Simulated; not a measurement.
## Na_i (void) in Si3N4 (P6_3/m), charge +1

Aim: the structure, spin and electronic states of Na_i (void) in Si3N4 (P6_3/m) with charge +1. The model is a cell of 126 host atoms with 1 Na put in.

Main program and level: unnamed code; plane-wave PAW DFT, PBEsol; relaxation and single points of a defect supercell at fixed charge in a uniform background.

**1. Set-up**

The cell holds 127 atoms: 54 Si, 72 N and 1 Na. Its edges and angles: a = 13.206 Å, b = 13.206 Å, c = 8.731 Å, α = 90.0°, β = 90.0°, γ = 120.0°. It derives from Si3N4 (space group P6_3/m). Nearest the centre at fractional (0.000, 1.000, 0.667): Na127 at 0.00 Å, N117 at 2.52 Å, N121 at 2.52 Å, N112 at 2.52 Å, N76 at 2.52 Å, N69 at 2.52 Å, N84 at 2.52 Å, Si102 at 2.79 Å. The cell carries charge +1.

Known beforehand: the electronic dielectric constant, (4.29, 4.29, 4.37), and the static one, (8.29, 8.29, 8.25), from a response run on this crystal (DFPT, PBEsol) at that run's own cell.

The cell's shortest repeat is 8.7 Å.

**2. Relaxation, PBEsol**

Each atom starts 0.05 Å or so off its site in a random direction: a symmetric start keeps its symmetry, and would miss off-centre moves and Jahn–Teller distortions. Forces are taken at one point at (¼, ¼, ¼). The cell holds 1 electron fewer than the neutral one, with a uniform background that keeps it neutral on the whole.

Input file qp1.relax/input.yaml:

```yaml
crystal:
  lattice:
    - [11.43668588, 6.60297367, 0.0]
    - [-11.43668588, 6.60297367, 0.0]
    - [0.0, 0.0, 2.91025578]
  atoms:
    - { symbol: Si, position: [0.01950046, 0.80655545, 0.75] }
    - { symbol: Si, position: [0.3528338, 0.47322211, 0.75] }
    - { symbol: Si, position: [0.68616713, 0.13988878, 0.75] }
    - { symbol: Si, position: [0.21294502, 0.01950046, 0.25] }
    - { symbol: Si, position: [0.54627835, 0.68616713, 0.25] }
    - { symbol: Si, position: [0.87961168, 0.3528338, 0.25] }
    - { symbol: Si, position: [0.13988878, 0.45372165, 0.25] }
    - { symbol: Si, position: [0.47322211, 0.12038832, 0.25] }
    - { symbol: Si, position: [0.80655545, 0.78705498, 0.25] }
    - { symbol: Si, position: [0.19344455, 0.21294502, 0.75] }
    - { symbol: Si, position: [0.52677789, 0.87961168, 0.75] }
    - { symbol: Si, position: [0.86011122, 0.54627835, 0.75] }
    - { symbol: Si, position: [0.12038832, 0.6471662, 0.75] }
    - { symbol: Si, position: [0.45372165, 0.31383287, 0.75] }
    - { symbol: Si, position: [0.78705498, 0.98049954, 0.75] }
    - { symbol: Si, position: [0.31383287, 0.86011122, 0.25] }
    - { symbol: Si, position: [0.6471662, 0.52677789, 0.25] }
    - { symbol: Si, position: [0.98049954, 0.19344455, 0.25] }
    - { symbol: "N", position: [0.0, 0.66666667, 0.75] }
    - { symbol: "N", position: [0.33333333, 0.33333333, 0.75] }
    - { symbol: "N", position: [0.66666667, 0.0, 0.75] }
    - { symbol: "N", position: [0.0, 0.33333333, 0.25] }
    - { symbol: "N", position: [0.33333333, 0.0, 0.25] }
    - { symbol: "N", position: [0.66666667, 0.66666667, 0.25] }
    - { symbol: "N", position: [0.21345843, 0.45653274, 0.75] }
    - { symbol: "N", position: [0.54679176, 0.12319941, 0.75] }
    - { symbol: "N", position: [0.8801251, 0.78986608, 0.75] }
    - { symbol: "N", position: [0.09025902, 0.8801251, 0.25] }
    - { symbol: "N", position: [0.42359235, 0.54679176, 0.25] }
    - { symbol: "N", position: [0.75692569, 0.21345843, 0.25] }
    - { symbol: "N", position: [0.12319941, 0.57640765, 0.25] }
    - { symbol: "N", position: [0.45653274, 0.24307431, 0.25] }
    - { symbol: "N", position: [0.78986608, 0.90974098, 0.25] }
    - { symbol: "N", position: [0.21013392, 0.09025902, 0.75] }
    - { symbol: "N", position: [0.54346726, 0.75692569, 0.75] }
    - { symbol: "N", position: [0.87680059, 0.42359235, 0.75] }
    - { symbol: "N", position: [0.1198749, 0.21013392, 0.25] }
    - { symbol: "N", position: [0.45320824, 0.87680059, 0.25] }
    - { symbol: "N", position: [0.78654157, 0.54346726, 0.25] }
    - { symbol: "N", position: [0.24307431, 0.78654157, 0.75] }
    - { symbol: "N", position: [0.57640765, 0.45320824, 0.75] }
    - { symbol: "N", position: [0.90974098, 0.1198749, 0.75] }
  supercell: [1, 1, 3]
  defects: [{ interstitial: { symbol: Na, position: [0.0, 1.0, 0.666667] } }]
total_charge: 1
basis:
  ecutwfc: 420
  xc_grid: 2
hamiltonian:
  xc: pbesol
  pseudopotentials: { kind: paw, paw: { folder: soft_1 }, xc_functional: pbe }
kpoints:
  mp_grid: { grid: [1, 1, 1], shift: [0.25, 0.25, 0.25] }
scf:
  occupations: { method: fixed }
  max_iter: 80
output:
  forces: true
  charged_corrections: { epsilon: [4.29, 4.29, 4.37], static_epsilon: [8.29, 8.29, 8.25] }
relax:
  f_tol: 0.02
  max_steps: 80
  random_displacement: { amplitude: 0.05, seed: 7713 }
checkpoint:
  write: "../qp1.relax.run"
  compress: false
  write_wavefunctions: true
  write_every: 100000
```

On the command line:

```
> dft run input.yaml --threads 4 --pin off --max-ram 15073MiB --backend cpu --events-out ev --progress --plain --runs-dir out
```

Numbers of over 12 decimals in the logs are rounded to 6 here.

The log of the run:

```text
[... repeated set-up lines and file paths are left out, and long positions are rounded to six places ...]
Engine: dft, aarch64-unknown-linux-gnu
Pseudopotentials: kind: paw
Pseudopotential: Si, paw, valence charge 4, recommended cutoff 420 eV (normal), soft_1/Si.paw
Pseudopotential: N, paw, valence charge 5, recommended cutoff 420 eV (normal), soft_1/N.paw
Pseudopotential: Na, paw, valence charge 9, recommended cutoff 420 eV (normal), soft_1/Na.paw
Functional definition: PBEsol
  exchange = pbesol_x
  correlation = pbesol_c
Crystal: 127 atoms, lattice volume = 1318.628 Å³
Basis set: ecut = 420 eV, 25805 PW (Γ), exchange–correlation on 180×180×120 points (8 copies of the dense FFT grid, shifted against one another)
Bands: 419, of which v1, the nominal top of the filled ones, is band 292 counted from 1 (291 counted from 0)
Symmetry: 1 space group operations
k-points: 1
Non-local potential: Si, projectors of the file, l = 0: 2, l = 1: 2, l = 2: 1
Non-local potential: N, projectors of the file, l = 0: 2, l = 1: 2, l = 2: 1
Non-local potential: Na, projectors of the file, l = 0: 3, l = 1: 2, l = 2: 1
PAW form: soft (Blöchl's): semilocal exchange-correlation on the pseudo side does not see the compensation charge
PAW frozen core: Si, regenerated for the run's functional, and the local potential with it (the file was generated under x = pbe(κ = 0.804, μ = 0.219515), c = pbe(β = 0.066725))
PAW frozen core: N, regenerated for the run's functional, and the local potential with it (the file was generated under x = pbe(κ = 0.804, μ = 0.219515), c = pbe(β = 0.066725))
PAW frozen core: Na, regenerated for the run's functional, and the local potential with it (the file was generated under x = pbe(κ = 0.804, μ = 0.219515), c = pbe(β = 0.066725))
PAW one-centre angular grid: Si, 110 points (default); XC on 64 Gauss nodes
PAW one-centre angular grid: N, 110 points (default); XC on 64 Gauss nodes
PAW one-centre angular grid: Na, 110 points (default); XC on 64 Gauss nodes
Initial density: superposition of atomic densities (chi_scale 0.1, normalization cell, long waves kept (reshape's long-wave potential 0.44 eV rms))
Initial wavefunctions: pseudopotential atomic-orbital guess
Functional: x = pbesol(κ = 0.804, μ = 0.123457), c = pbesol(β = 0.046)
SCF iter   1: F=—  HF=-62543.700708 eV  |F-HF|=—  |Δ(HF+E_count)|=         —  Δρ=1.49e-1  dr2=3.06e2  ethr=3.10e-3  ⟨swp⟩=6.0  Hψ=1650  notcnv=0  defer=123
preconditioner: auto → Resta (q_TF=auto, 2.382 Å⁻¹)  ε∞=3.6  [insulator: Δε(μ)=4.826 eV  Ē_g=15.307 eV  n_scr=282 (ndim 8)  ℏωp=24.5 eV  f_vac=0.008  ε∞_Penn≈3.6]
SCF iter   2: F=—  HF=-62450.105963 eV  |F-HF|=—  |Δ(HF+E_count)|=    9.36e1  Δρ=4.87e-2  dr2=1.93e1  ethr=3.10e-3  ⟨swp⟩=4.0  Hψ=948  notcnv=0  defer=124
SCF iter   3: F=—  HF=-62446.320035 eV  |F-HF|=—  |Δ(HF+E_count)|=    3.79e0  Δρ=2.37e-2  dr2=4.35e0  ethr=3.10e-3  ⟨swp⟩=3.0  Hψ=310  notcnv=0  defer=122
SCF iter   4: F=—  HF=-62445.637625 eV  |F-HF|=—  |Δ(HF+E_count)|=   6.82e-1  Δρ=2.61e-3  dr2=1.01e-1  ethr=7.44e-4  ⟨swp⟩=4.0  Hψ=729  notcnv=0  defer=122
SCF iter   5: F=—  HF=-62445.661591 eV  |F-HF|=—  |Δ(HF+E_count)|=   2.40e-2  Δρ=1.48e-3  dr2=3.13e-2  ethr=1.72e-5  ⟨swp⟩=3.0  Hψ=595  notcnv=0  defer=125
SCF iter   6: F=—  HF=-62445.666549 eV  |F-HF|=—  |Δ(HF+E_count)|=   4.96e-3  Δρ=3.73e-4  dr2=2.91e-3  ethr=5.36e-6  ⟨swp⟩=3.0  Hψ=586  notcnv=0  defer=125
SCF iter   7: F=—  HF=-62445.668354 eV  |F-HF|=—  |Δ(HF+E_count)|=   1.81e-3  Δρ=1.56e-4  dr2=4.48e-4  ethr=4.98e-7  ⟨swp⟩=2.0  Hψ=710  notcnv=0  defer=125
SCF iter   8: F=—  HF=-62445.668916 eV  |F-HF|=—  |Δ(HF+E_count)|=   5.62e-4  Δρ=7.61e-5  dr2=9.10e-5  ethr=7.67e-8  ⟨swp⟩=2.0  Hψ=591  notcnv=0  defer=125
SCF iter   9: F=—  HF=-62445.668972 eV  |F-HF|=—  |Δ(HF+E_count)|=   5.54e-5  Δρ=2.71e-5  dr2=1.06e-5  ethr=1.56e-8  ⟨swp⟩=2.0  Hψ=587  notcnv=0  defer=125
SCF iter  10: F=-62445.668983 eV  HF=-62445.668982 eV  |F-HF|=1.95e-7  |Δ(HF+E_count)|=   1.09e-5  Δρ=9.46e-6  dr2=8.40e-7  ethr=1.71e-9  ⟨swp⟩=4.0  Hψ=1175  notcnv=0
SCF 1 converged in 10 iterations: F = -62445.668983 eV  dr2 = 8.40e-7
  greatest PAW one-centre occupation: 0.999 electrons in one spin orbital (limit 2), on the Na atom at site 126 (counted from 0), in its partial waves of l = 0
relax step   1: F+E_penalty+E_count = -62445.66898258 eV  Δ(F+E_penalty+E_count) = +0.000e0 eV  max|allowed force component| = 3.702e0 eV/Å  Δτ_max = 0.0000 Å  (10 SCF iters, dr2 threshold 1.00e-5 eV, accepted)
[... the SCF cycles and remarks between the steps are left out from here to the last step ...]
relax step   2: F+E_penalty+E_count = -62448.93951236 eV  Δ(F+E_penalty+E_count) = -3.271e0 eV  max|allowed force component| = 2.146e0 eV/Å  Δτ_max = 0.0576 Å  (6 SCF iters, dr2 threshold 1.00e-4 eV, accepted)
relax step   3: F+E_penalty+E_count = -62450.45450586 eV  Δ(F+E_penalty+E_count) = -1.515e0 eV  max|allowed force component| = 1.033e-1 eV/Å  Δτ_max = 0.0621 Å  (5 SCF iters, dr2 threshold 1.00e-4 eV, accepted)
relax step   4: F+E_penalty+E_count = -62450.46076772 eV  Δ(F+E_penalty+E_count) = -6.262e-3 eV  max|allowed force component| = 9.221e-3 eV/Å  Δτ_max = 0.0093 Å  (5 SCF iters, dr2 threshold 6.67e-7 eV, accepted)
iter 1 solved again at ethr=1.16e-10 eV; its pass at ethr=3.10e-3 eV (dr2=6.80e-7 eV) is discarded
SCF iter   1: F=—  HF=-62450.461095 eV  |F-HF|=—  |Δ(HF+E_count)|=         —  Δρ=6.46e-6  dr2=6.81e-7  ethr=1.16e-10  ⟨swp⟩=1.0  Hψ=935  notcnv=0  defer=123
SCF iter   2: F=—  HF=-62450.460768 eV  |F-HF|=—  |Δ(HF+E_count)|=   3.28e-4  Δρ=3.09e-6  dr2=2.12e-7  ethr=1.16e-10  ⟨swp⟩=2.0  Hψ=588  notcnv=0  defer=123
SCF iter   3: F=-62450.460768 eV  HF=-62450.460768 eV  |F-HF|=5.04e-8  |Δ(HF+E_count)|=   1.28e-7  Δρ=1.62e-6  dr2=6.34e-8  ethr=1.71e-11  ⟨swp⟩=4.0  Hψ=1244  notcnv=0
SCF 5 converged in 3 iterations: F = -62450.460768 eV  dr2 = 6.34e-8
relax step   5: F+E_penalty+E_count = -62450.46076794 eV  Δ(F+E_penalty+E_count) = -2.154e-7 eV  max|allowed force component| = 9.252e-3 eV/Å  Δτ_max = 0.0000 Å  (3 SCF iters, accepted)
NSCF: frozen V_eff on 1 k-points
the band table was solved once a step of the walk had ended and its energy, with any forces and stress, was formed, with the checks that follow a solve (2212 applications of the Hamiltonian). They found nothing against the state; [...]
SCF converged after 3 iterations
Free energy (F): -62450.460768 eV
Harris-Foulkes:  -62450.460768 eV  (|F-HF|=5.04e-8)
Internal energy: -62450.460768 eV  (E = F + TS)
E sigma→0 (E₀):  -62450.460768 eV
Fermi energy:    8.002184 eV
--- Per-component energies (eV) ---
  E_band       = 375.791951
  E_kinetic    = 12055.059659
  E_local      = -19346.081363  (includes V_loc(G=0)·N_el)
  E_nonlocal   = 3947.636794
  E_hartree    = 6792.241241
  E_xc         = -7404.132886
  E_vxc        = -8170.885086  (∫ρ·V_xc dr)
  E_paw        = -36077.507326  (= ΣΔE_a)
  E_vpaw       = -1694.476750  (= ΣTr[D̂ρ^β])
  E_aug_tail   = 0.064508  (compensation charges beyond the density's cutoff)
  E_ewald      = -22421.523481
  E_core_change = 3.782086  (= ΣΔE_core)
  E_smearing   = -0.000000  (= −TS)
  E_closure    = -0.000000  (closes the sum)
  E_deformation_potential = 16.451766  (in the stress; not in F)
  Σ components = -62450.460768   (vs F -62450.460768, Δ=0.00e0)
--- Forces (eV/Å), atoms counted from 1 ---
  atom   1  Si     0.00198452     0.00049434     0.00083658
  atom   2  Si     0.00041473     0.00172368     0.00098131
  [... 66 atoms left out ...]
  atom  69  N      0.00063389     0.00305418    -0.00160601
  [... 6 atoms left out ...]
  atom  76  N     -0.00143163    -0.00124053     0.00148642
  [... 7 atoms left out ...]
  atom  84  N      0.00354071     0.00060437     0.00203469
  [... 3 atoms left out ...]
  atom  88  Si     0.00654719     0.00439840     0.00085055
  [... 4 atoms left out ...]
  atom  93  Si    -0.00457511    -0.00551677    -0.00138875
  [... 8 atoms left out ...]
  atom 102  Si    -0.00925218    -0.00272143     0.00204602
  [... 9 atoms left out ...]
  atom 112  N      0.00002193     0.00073281    -0.00218163
  [... 4 atoms left out ...]
  atom 117  N      0.00314126    -0.00237799    -0.00276846
  [... 3 atoms left out ...]
  atom 121  N      0.00339646    -0.00134614    -0.00221703
  [... 5 atoms left out ...]
  atom 127  Na    -0.00833942    -0.00802544     0.00135667
  max |Σ_I F_I| component: 1.69e-4 eV/Å
--- Charged-cell corrections in eV (Makov–Payne, q = +1.000 e, ε = [8.290, 8.290, 8.250]) ---
  F (periodic)     = -62450.460768  (uncorrected; the corrections below are reported, never added to it)
  E_corr1          = +0.218289  (monopole, q²α_M/2ε̄L, of the cell on which ε is isotropic)
  F Makov-Payne    = -62450.242478  (F + E_corr1; no measured alignment; for a localised charge, not one spread in a band: unchecked)
  no potential alignment in this run, which stands beside a crystal: run the host's input off dft write-host-input, and read the two finished runs by dft place-levels (neither reads a slab, a wire or a sheet, whose cell leaves a vacuum)
--- Band table (eV) ---
  k-point 0: bands = ["-42.4124", "-14.5569", "-14.5568", "-14.5209", [... 411 left out ...] "17.2504", "17.2810", "17.3069", "17.3081"]
--- Relaxed structure (5 steps of the walk, 5 accepted, 0 SCFs on fresh bases) ---
  F+E_penalty+E_count = -62450.46076794 eV   max|allowed force component| = 9.252e-3 eV/Å
  atoms:
    - { symbol: Si, position: [0.019833, 0.806870, 0.249787] }
    - { symbol: Si, position: [0.352948, 0.473678, 0.249936] }
    [... 66 atoms left out ...]
    - { symbol: N, position: [0.882403, 0.792505, 0.584512] }
    [... 6 atoms left out ...]
    - { symbol: N, position: [0.207978, 0.090241, 0.584521] }
    [... 7 atoms left out ...]
    - { symbol: N, position: [0.910239, 0.118068, 0.584485] }
    [... 3 atoms left out ...]
    - { symbol: Si, position: [0.217653, 0.020954, 0.750944] }
    [... 4 atoms left out ...]
    - { symbol: Si, position: [0.803454, 0.782827, 0.750935] }
    [... 8 atoms left out ...]
    - { symbol: Si, position: [0.979536, 0.197022, 0.750909] }
    [... 9 atoms left out ...]
    - { symbol: N, position: [0.090023, 0.882546, 0.748898] }
    [... 4 atoms left out ...]
    - { symbol: N, position: [0.792679, 0.910458, 0.748885] }
    [... 3 atoms left out ...]
    - { symbol: N, position: [0.117947, 0.207849, 0.748889] }
    [... 5 atoms left out ...]
    - { symbol: Na, position: [0.000356, 0.000310, 0.664036] }
```

Run time: 2.8 min. Hardware: 4 threads of Arm Neoverse V1, shared host; peak memory 3.1 GiB.

Step by step:

```csv
step,energy less that of the first step (eV),largest force component (eV/Å)
1,0.0000,3.7025
2,-3.2705,2.1456
3,-4.7855,0.1033
4,-4.7918,0.0092
5,-4.7918,0.0093
```

The atoms that moved most (Å, from the sites as typed, ahead of the random displacement, the mean shift of all atoms taken out):

```csv
atom,dx,dy,dz,length
Si52,-0.013,0.053,-0.007,0.055
Si43,0.053,-0.015,-0.007,0.055
Si57,-0.039,-0.038,-0.007,0.055
Si88,0.038,0.038,0.008,0.054
Si93,0.014,-0.051,0.008,0.054
Si102,-0.051,0.014,0.007,0.054
N117,0.025,0.020,-0.010,0.034
N112,-0.030,0.011,-0.010,0.033
```

The largest force component ends at 0.0093 eV/Å, within the tolerance of 0.02 eV/Å. The energy fell by 4.79 eV, counted from the randomly displaced start.

Neighbours of Na127 at the end:

```csv
atom,distance (Å)
N76,2.481
N69,2.483
N84,2.483
N112,2.492
N121,2.493
N117,2.495
Si52,2.836
Si43,2.837
Si57,2.839
Si88,2.846
Si102,2.848
Si93,2.849
```

[end of part 1 of 2]

[Logs are printed without paths, hosts, clocks, repeated set-up lines and the standing remarks that a program may print on its own settings, such as how far it seeks lower states.]

[Hosts, paths, dates, database ids (printed as entryN), source tags and the programs' standing remarks are cut or masked in the printed files.]

[A defect's name tells the site on which it was built; relaxed atoms can leave that site.]

[For some hosts the program warned that the k-mesh of the response run may be too coarse for force constants and the static dielectric constant; such warnings are not shown here.]
